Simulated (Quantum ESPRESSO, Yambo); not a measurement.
# CaS (Oldhamite): Bethe-Salpeter spectra with Yambo, part 3 of 4

Aim: follow the lowest exciton of CaS (Oldhamite) as the mesh is refined.

Quantum ESPRESSO 7.5 and Yambo 5.3.0; PBE and many-body steps on it, plane waves. Known limits of the many-body steps: not at the basis limit; bindings not settled in the k mesh.

So far. Step 9 (Finite momentum (q 3)): The lowest state lies at 5.040 eV.

The database entry behind the starting cell differs from later determinations by our own check (0.1 to 0.3 % short, probably kX units), so it need not match the best structure at ambient conditions.

## 10. RPA with local fields (no direct term)

Level of this step: Bethe-Salpeter equation on PBE with a scissors shift, plane waves, norm-conserving pseudopotentials (Yambo).

bse8.in reads:

```
optics
bss
bse
em1s
dipoles
rim_cut
RandQpts= 1000000
RandGvec= 1 RL
Chimod= "HARTREE"
BSKmod= "HARTREE"
BSEmod= "resonant"
BSSmod= "h"
BSENGexx= 30 Ry
BSENGBlk= 6 Ry
% BSEQptR
 1 | 1 |
%
% BSEBands
 6 | 14 |
%
% BEnRange
 0 | 10 | eV
%
% BDmRange
 0.1 | 0.1 | eV
%
BEnSteps= 101
% BLongDir
 1 | 0 | 0 |
%
% BndsRnXs
 1 | 97 |
%
NGsBlkXs= 6 Ry
% LongDrXs
 1 | 1 | 1 |
%
% KfnQP_E
 2.029 | 1.0 | 1.0 |
%
BSHayTrs= -0.02
```

Run with:

```console
$ OMP_NUM_THREADS=1 mpirun -n 4 yambo -F bse8.in -J bse8,bse3_W -C bse8 > bse8.log
```

Log:

```text
 Yambo, version 5.3.0

 [02] CORE Variables Setup
 =========================

  [... cell, symmetries and grids as in the set-up ...]

  [02.05] Energies & Occupations
  ==============================

  [X] === General ===
  [X] Electronic Temperature                        :  0.000000  0.000000 [eV K]
  [X] Bosonic    Temperature                        :  0.000000  0.000000 [eV K]
  [X] Finite Temperature mode                       : no
  [X] El. density                                   :  0.34814E+24 [cm-3]
[...]
[08.02] BSE solver(s) @q1
  =========================

  [08.03] Haydock Solver in the optics basis @q1 using the hermitian scheme
  =========================================================================

  Accuracy (requested)      : -0.020000 [o/o]

  [WARNING] [EPS_extend] Possible inaccuracy in the EPS prolungation

  [WARNING] [EPS_extend] Possible inaccuracy in the EPS prolungation

  [WARNING] [EPS_extend] Possible inaccuracy in the EPS prolungation

[...]
[WARNING] [EPS_extend] Possible inaccuracy in the EPS prolungation

  [WARNING] [EPS_extend] Possible inaccuracy in the EPS prolungation
  Iterations                :  118

 [11] Game Over & Game summary
```

Numbers from this step:

```
transitions in the window           : 3888
direct gap of the transition levels : 5.191 eV
```

The ε₂ has structure finer than the step of the table below, so its rows give means over 0.25 eV, whole bins alone (the curve runs from 0 to 10 eV). Peaks (eV: height): BSE 6.100: 5.16, 6.400: 5.45, 7.100: 5.73, 7.700: 6.39, 8.500: 11.0, 9.000: 6.87, 9.700: 6.25; no electron-hole interaction 6.000: 6.68, 6.400: 7.50, 7.100: 7.72, 7.900: 7.59, 8.400: 12.4, 8.900: 7.23, 9.600: 7.19.

Field along x; broadening 0.1 eV; transition window only. Limits: finite bands, cutoff and mesh. Table of ε₂ by photon energy; means over each step:

```
photon energy (eV)     BSE  no electron-hole interaction
              0.25  0.0174                        0.0198
              0.50  0.0187                        0.0212
              0.75  0.0201                        0.0229
              1.00  0.0216                        0.0247
              1.25  0.0234                        0.0268
              1.50  0.0254                        0.0293
              1.75  0.0276                        0.0320
              2.00  0.0303                        0.0353
              2.25  0.0334                        0.0390
              2.50  0.0370                        0.0436
              2.75  0.0414                        0.0490
              3.00  0.0467                        0.0557
              3.25  0.0533                        0.0640
              3.50  0.0618                        0.0748
              3.75  0.0730                        0.0892
              4.00  0.0887                         0.110
              4.25   0.112                         0.141
              4.50   0.153                         0.195
              4.75   0.246                         0.321
              5.00   0.686                         0.929
              5.25    1.82                          2.45
              5.50    1.96                          2.52
              5.75    1.51                          2.21
              6.00    4.10                          5.68
              6.25    4.29                          5.52
              6.50    5.00                          6.06
              6.75    3.04                          3.83
              7.00    4.10                          5.78
              7.25    4.85                          6.18
              7.50    4.95                          6.16
              7.75    5.93                          7.11
              8.00    4.95                          6.54
              8.25    6.94                          9.98
              8.50    9.37                          9.86
              8.75    5.20                          5.57
              9.00    5.69                          6.22
              9.25    4.29                          5.09
              9.50    5.51                          6.15
              9.75    5.29                          5.64
```

## 11. Solver that the build lacks

bse9.in reads:

```
optics
bss
bse
em1s
dipoles
rim_cut
RandQpts= 1000000
RandGvec= 1 RL
Chimod= "HARTREE"
BSKmod= "SEX"
BSEmod= "resonant"
BSSmod= "s"
BSENGexx= 30 Ry
BSENGBlk= 6 Ry
% BSEQptR
 1 | 1 |
%
% BSEBands
 7 | 10 |
%
% BEnRange
 0 | 8 | eV
%
% BDmRange
 0.1 | 0.1 | eV
%
BEnSteps= 161
% BLongDir
 1 | 0 | 0 |
%
% BndsRnXs
 1 | 97 |
%
NGsBlkXs= 6 Ry
% LongDrXs
 1 | 1 | 1 |
%
% KfnQP_E
 2.029 | 1.0 | 1.0 |
%
WRbsWF
```

Run with:

```console
$ OMP_NUM_THREADS=1 mpirun -n 4 yambo -F bse9.in -J bse9,bse3_W -C bse9 > bse9.log
```

Log:

```text
 Yambo, version 5.3.0

 [02] CORE Variables Setup
 =========================

  [... cell, symmetries and grids as in the set-up ...]

  [02.05] Energies & Occupations
  ==============================

  [X] === General ===
  [X] Electronic Temperature                        :  0.000000  0.000000 [eV K]
  [X] Bosonic    Temperature                        :  0.000000  0.000000 [eV K]
  [X] Finite Temperature mode                       : no
  [X] El. density                                   :  0.34814E+24 [cm-3]
  [X] Fermi Level                                   :  6.089354 [eV]

  [X] === Gaps and Widths ===
  [X] Conduction Band Min                           :  2.353334 [eV]
  [X] Valence Band Max                              :  0.000000 [eV]
  [X] Filled Bands                                  :   8
  [X] Empty Bands                                   :    9  199
  [X] Direct Gap                                    :  3.162367 [eV]
  [X] Direct Gap localized at k                     :  13
  [X] Indirect Gap                                  :  2.353334 [eV]
  [X] Indirect Gap between kpts                     :   1  13
  [X] Last valence band width                       :  1.385101 [eV]
  [X] 1st conduction band width                     :  2.871780 [eV]

 [03] Transferred momenta grid and indexing
 ==========================================

 IBZ Q-points                                      :  16
 BZ  Q-points                                      :  216

 K/Q-points units:
 rlu = crystal or reduced units; cc = cartesian coordinates; iku = interal k-units

 Q [ 1]         [rlu]:  0.000000  0.000000  0.000000
 Q [ 2]         [rlu]:  0.20251E-16  0.63732E-17  0.16667
 Q [ 3]         [rlu]:  0.40502E-16  0.12746E-16  0.33333
[...]
[K+QP] El. density                                :  0.34814E+24 [cm-3]
  [K+QP] Fermi Level                                :  0.000000 [eV]

  [K+QP] === Gaps and Widths ===
  [K+QP] Conduction Band Min                        :  4.382334 [eV]
  [K+QP] Valence Band Max                           :  0.000000 [eV]
  [K+QP] Filled Bands                               :   8
  [K+QP] Empty Bands                                :    9  199
  [K+QP] Direct Gap                                 :  5.191367 [eV]
  [K+QP] Direct Gap localized at k                  :  13
  [K+QP] Indirect Gap                               :  4.382334 [eV]
  [K+QP] Indirect Gap between kpts                  :   1  13
  [K+QP] Last valence band width                    :  1.385101 [eV]
  [K+QP] 1st conduction band width                  :  2.871780 [eV]

  [coarse-grid] Minimum Bare Gap        [ev]:  2.353334
  [coarse-grid] Minimum Gap Correction  [ev]:  2.029000

  Eqp @ K [ 1]
   -39.214      -20.188      -20.188      -20.188      -11.335     -0.27454E-10 -0.13671E-10   0.0000
    6.19174   6.19174   6.19174   6.21165   6.78365   6.78365  12.89870  15.07529
  Eqp @ K [ 2]
  -39.21207 -20.23170 -20.19164 -20.19164 -11.14856  -1.04481  -0.36830  -0.36830
[...]
Eqp @ K [ 3]
[...]
Eqp @ K [ 8]
[...]
Eqp @ K [ 9]
[...]
6.92911   7.05317   8.52062   8.65389   8.69493  10.70302  11.37761  12.37186
    5.70036   7.93725   7.94090   8.56444   8.82889   9.90009  12.03202  12.84498

 [06] Dipoles
 ============

  [06.01] Setup: observables and procedures
  =========================================

  [WARNING] [r,Vnl^pseudo] included in position and velocity dipoles.

  [WARNING] In case H contains other non local terms, these are neglected

 [07] Static Dielectric Matrix
 =============================

    [08.01.05.02] Main kernel loop
    ==============================

    [08.01.05.03] Wave-Function Phases
    ==================================

    [BSE] WF phases found       :  63.41146 [o/o]

   [08.01.06] BSE solver(s) @q1
   ============================

 [11] Game Over & Game summary
```

The run ended normally, though the input holds a fault or crude settings.

The fault put into this input: solver that the build lacks.

## 12. Empty states on the mesh, 8×8×8 mesh, 56 bands

This step: Quantum ESPRESSO 7.5; DFT, PBE, plane waves, norm-conserving pseudopotentials.

pw.in reads:

```
&control
  calculation = 'nscf'
  prefix = 'x'
  outdir = 'o'
  pseudo_dir = 'pseudo'
/
&system
  ibrav = 0
  nat = 2
  ntyp = 2
  ecutwfc = 56.0
  nbnd = 56
  force_symmorphic = .true.
/
&electrons
  conv_thr = 1e-9
  electron_maxstep = 80
  diago_full_acc = .true.
  diago_thr_init = 5e-6
/
ATOMIC_SPECIES
  Ca 40.078 Ca.upf
  S 32.06 S.upf
CELL_PARAMETERS angstrom
  -0.0000000000 2.8430000000 2.8430000000
  2.8430000000 0.0000000000 2.8430000000
  2.8430000000 2.8430000000 0.0000000000
ATOMIC_POSITIONS crystal
  Ca 0.0000000000 0.0000000000 0.0000000000
  S 0.5000000000 0.5000000000 0.5000000000
K_POINTS automatic
  8 8 8 0 0 0
```

Run with:

```console
$ OMP_NUM_THREADS=1 mpirun -n 4 pw.x -nk 4 -in pw.in > pw.out
```

Log:

```text
[banner, memory and clock lines left out]
Program PWSCF v.7.5 starts

     Atomic positions and unit cell read from directory:
     o/x.save/

     Message from routine setup:
     using ibrav=0 with symmetry is DISCOURAGED, use correct ibrav instead

     G-vector sticks info

     bravais-lattice index     =            0
     lattice parameter (alat)  =       7.5979  a.u.
     unit-cell volume          =     310.1396 (a.u.)^3
     number of atoms/cell      =            2
     number of atomic types    =            2
     number of electrons       =        16.00
[...]
19.1356  19.1356  22.0462  22.0462  22.8303  22.8303  22.8303  30.1795
[...]
k = 0.0884 0.0884-0.0884 (  2175 PWs)   bands (ev):

[...]
k = 0.1768 0.1768-0.1768 (  2190 PWs)   bands (ev):

[...]
45.1946  45.3626  46.0044  46.0044  46.5156  46.9875  46.9875  48.2091
    49.4462  50.7249  50.7249  52.8468  54.3645  54.3645  55.8504  55.8504

          k = 0.2652 0.2652-0.2652 (  2196 PWs)   bands (ev):

     [... further k-points ...]

     highest occupied, lowest unoccupied level (ev):     6.0894    8.4427

     XML data file, pseudopotentials, collected wavefunctions
```

Wall time 6 s (4 MPI ranks); peak memory 0.26 GiB.

This step gave:

```
gap                                                           : 2.353 eV
k of the valence top                                          : 0, 0, 0
k of the conduction bottom                                    : 0, -0.5, -0.5
least direct gap                                              : 3.162 eV
k points computed                                             : 29
lowest point of the top converged band, above the valence top : 46.55 eV
```

On this mesh the gap is 2.353 eV.

## 13. Conversion and set-up

This step: Yambo 5.3.0; conversion and set-up on PBE, plane waves, norm-conserving pseudopotentials.

Run with:

```console
$ (cd o/x.save; p2y > p2y.log; mv SAVE ../..); yambo > setup.log
```

Log:

```text
 Yambo, version 5.3.0

 [02] CORE Variables Setup
 =========================

  [02.01] Unit cells
  ==================

  Cell kind             :  FCC
  Atoms in the cell     :  Ca  S
  number of Ca atoms    :  1
  number of S  atoms    :  1

  List of atomic masses
  Mass of Ca    :  40.07800
  Mass of S     :  32.06000

  List of atomic coordinates    : [cc]
  Ca1       :  0.000000  0.000000  0.000000  order 1
  S1       :  5.372491  5.372491  5.372491  order 2

  Alat factors          :  5.372491  5.372491  5.372491 [a.u.]
  Direct lattice volume :  310.1396 [a.u.]
[...]
Q [ 1]         [rlu]:  0.000000  0.000000  0.000000
 Q [ 2]         [rlu]: -0.21590E-17 -0.21590E-17  0.12500
 Q [ 3]         [rlu]: -0.43180E-17 -0.43180E-17  0.25000
[...]
Q [ 8]         [rlu]: -0.43180E-17  0.12500      0.37500
 Q [ 9]         [rlu]: -0.50122E-16  0.12500      0.50000
 Q [10]         [rlu]:  0.86360E-17  0.12500     -0.37500
     [... 17 further rows ...]
 Q [28]         [rlu]:  0.125000 -0.500000 -0.375000
 Q [29]         [rlu]:  0.250000 -0.500000 -0.250000

  [03.01] X indexes
  =================

   [03.01.01] Sigma indexes
   ========================

 [06] Game Over & Game summary
```

## 14. k mesh (8×8×8)

This step: Bethe-Salpeter equation on PBE with a scissors shift, plane waves, norm-conserving pseudopotentials.

bse11.in reads:

```
optics
bss
bse
em1s
dipoles
rim_cut
RandQpts= 1000000
RandGvec= 1 RL
Chimod= "HARTREE"
BSKmod= "SEX"
BSEmod= "resonant"
BSSmod= "h"
BSENGexx= 30 Ry
BSENGBlk= 4 Ry
% BSEQptR
 1 | 1 |
%
% BSEBands
 6 | 14 |
%
% BEnRange
 0 | 9 | eV
%
% BDmRange
 0.1 | 0.1 | eV
%
BEnSteps= 181
% BLongDir
 1 | 0 | 0 |
%
% BndsRnXs
 1 | 56 |
%
NGsBlkXs= 4 Ry
% LongDrXs
 1 | 1 | 1 |
%
% KfnQP_E
 2.029 | 1.0 | 1.0 |
%
BSHayTrs= -0.02
```

Run with:

```console
$ OMP_NUM_THREADS=1 mpirun -n 4 yambo -F bse11.in -J bse11 -C bse11 > bse11.log
```

Log:

```text
 Yambo, version 5.3.0

 [02] CORE Variables Setup
 =========================

  [... cell, symmetries and grids as in the set-up ...]

  [02.05] Energies & Occupations
  ==============================

  [X] === General ===
  [X] Electronic Temperature                        :  0.000000  0.000000 [eV K]
  [X] Bosonic    Temperature                        :  0.000000  0.000000 [eV K]
  [X] Finite Temperature mode                       : no
  [X] El. density                                   :  0.34814E+24 [cm-3]
[...]
============================

   [08.01.07] Haydock Solver in the optics basis @q1 using the hermitian scheme
   ============================================================================

   Accuracy (requested)      : -0.020000 [o/o]

   [WARNING] [EPS_extend] Possible inaccuracy in the EPS prolungation

   [WARNING] [EPS_extend] Possible inaccuracy in the EPS prolungation

   [WARNING] [EPS_extend] Possible inaccuracy in the EPS prolungation

[...]
[WARNING] [EPS_extend] Possible inaccuracy in the EPS prolungation

   [WARNING] [EPS_extend] Possible inaccuracy in the EPS prolungation
   Iterations                :   87

 [11] Game Over & Game summary
```

Numbers from this step:

| Property | Result |
| --- | --- |
| transitions in the window | 9216 |
| direct gap of the transition levels | 5.191 eV |

## 15. Empty states on the mesh, 12×12×12 mesh, 56 bands

This step: Quantum ESPRESSO 7.5; DFT, PBE, plane waves, norm-conserving pseudopotentials.

pw.in: that of step 12 with these lines changed.

```diff
@@ -31,2 +31,2 @@
 K_POINTS automatic
-  8 8 8 0 0 0
+  12 12 12 0 0 0
```

Run with:

```console
$ OMP_NUM_THREADS=1 mpirun -n 4 pw.x -nk 4 -in pw.in > pw.out
```

Log:

```text
[banner, memory and clock lines left out]
Program PWSCF v.7.5 starts

     Atomic positions and unit cell read from directory:
     o/x.save/

     Message from routine setup:
     using ibrav=0 with symmetry is DISCOURAGED, use correct ibrav instead

     G-vector sticks info

     bravais-lattice index     =            0
     lattice parameter (alat)  =       7.5979  a.u.
     unit-cell volume          =     310.1396 (a.u.)^3
     number of atoms/cell      =            2
     number of atomic types    =            2
     number of electrons       =        16.00
[...]
19.1356  19.1356  22.0462  22.0462  22.8303  22.8303  22.8303  30.1795
[...]
k = 0.0589 0.0589-0.0589 (  2175 PWs)   bands (ev):

[...]
k = 0.1179 0.1179-0.1179 (  2181 PWs)   bands (ev):

[...]
46.0250  46.0250  46.1206  46.1206  46.9079  47.4298  47.4298  47.6476
    49.8084  50.4859  50.4859  52.6973  52.6973  53.1110  53.5527  53.5527

          k = 0.1768 0.1768-0.1768 (  2190 PWs)   bands (ev):

     [... further k-points ...]

     highest occupied, lowest unoccupied level (ev):     6.0894    8.4427

     XML data file, pseudopotentials, collected wavefunctions
```

Elapsed: 12 s, on 4 MPI ranks; peak memory 0.26 GiB; 47 s of CPU time.

Numbers from this step:

| Quantity | Value |
| --- | --- |
| gap | 2.353 eV |
| k of the valence top | 0, 0, 0 |
| k of the conduction bottom | 0, -0.5, -0.5 |
| least direct gap | 3.162 eV |
| k points computed | 72 |
| lowest point of the top converged band, above the valence top | 45.65 eV |

On this mesh the gap is 2.353 eV.

## 16. Conversion and set-up

This step: Yambo 5.3.0; conversion and set-up on PBE, plane waves, norm-conserving pseudopotentials.

Run with:

```console
$ (cd o/x.save; p2y > p2y.log; mv SAVE ../..); yambo > setup.log
```

Log:

```text
 Yambo, version 5.3.0

 [02] CORE Variables Setup
 =========================

  [02.01] Unit cells
  ==================

  Cell kind             :  FCC
  Atoms in the cell     :  Ca  S
  number of Ca atoms    :  1
  number of S  atoms    :  1

  List of atomic masses
  Mass of Ca    :  40.07800
  Mass of S     :  32.06000

  List of atomic coordinates    : [cc]
  Ca1       :  0.000000  0.000000  0.000000  order 1
  S1       :  5.372491  5.372491  5.372491  order 2

  Alat factors          :  5.372491  5.372491  5.372491 [a.u.]
  Direct lattice volume :  310.1396 [a.u.]
[...]
Q [ 2]         [rlu]:  0.10125E-16  0.31866E-17  0.83333E-01
 Q [ 3]         [rlu]:  0.20251E-16  0.63732E-17  0.16667
[...]
Q [ 8]         [rlu]:  0.14689E-16  0.83333E-01  0.83333E-01
 Q [ 9]         [rlu]:  0.12137E-16  0.83333E-01  0.16667
 Q [10]         [rlu]:  0.63732E-17  0.83333E-01  0.25000
     [... 38 further rows ...]
 Q [49]         [rlu]:  0.083333  0.250000  0.333333
 Q [50]         [rlu]:  0.083333  0.250000  0.416667

 Remaining 22 points informations can be written running with -fatlog

  [03.01] X indexes
  =================

   [03.01.01] Sigma indexes
   ========================

 [06] Game Over & Game summary
```

(Part 3 of 4 ends here.)

[Paths, hosts, dates, memory and timing lines, banners, echoed tables and standing remarks are left out of the program output.]

[Logs are printed without paths, hosts, clocks, repeated set-up lines and the standing remarks that a program may print on its own settings, such as how far it seeks lower states.]

[Runs of the session that timed out or met a known fault of the program may be left out.]

[Hosts, paths, dates, database ids (printed as entryN), source tags and the programs' standing remarks are cut or masked in the printed files.]
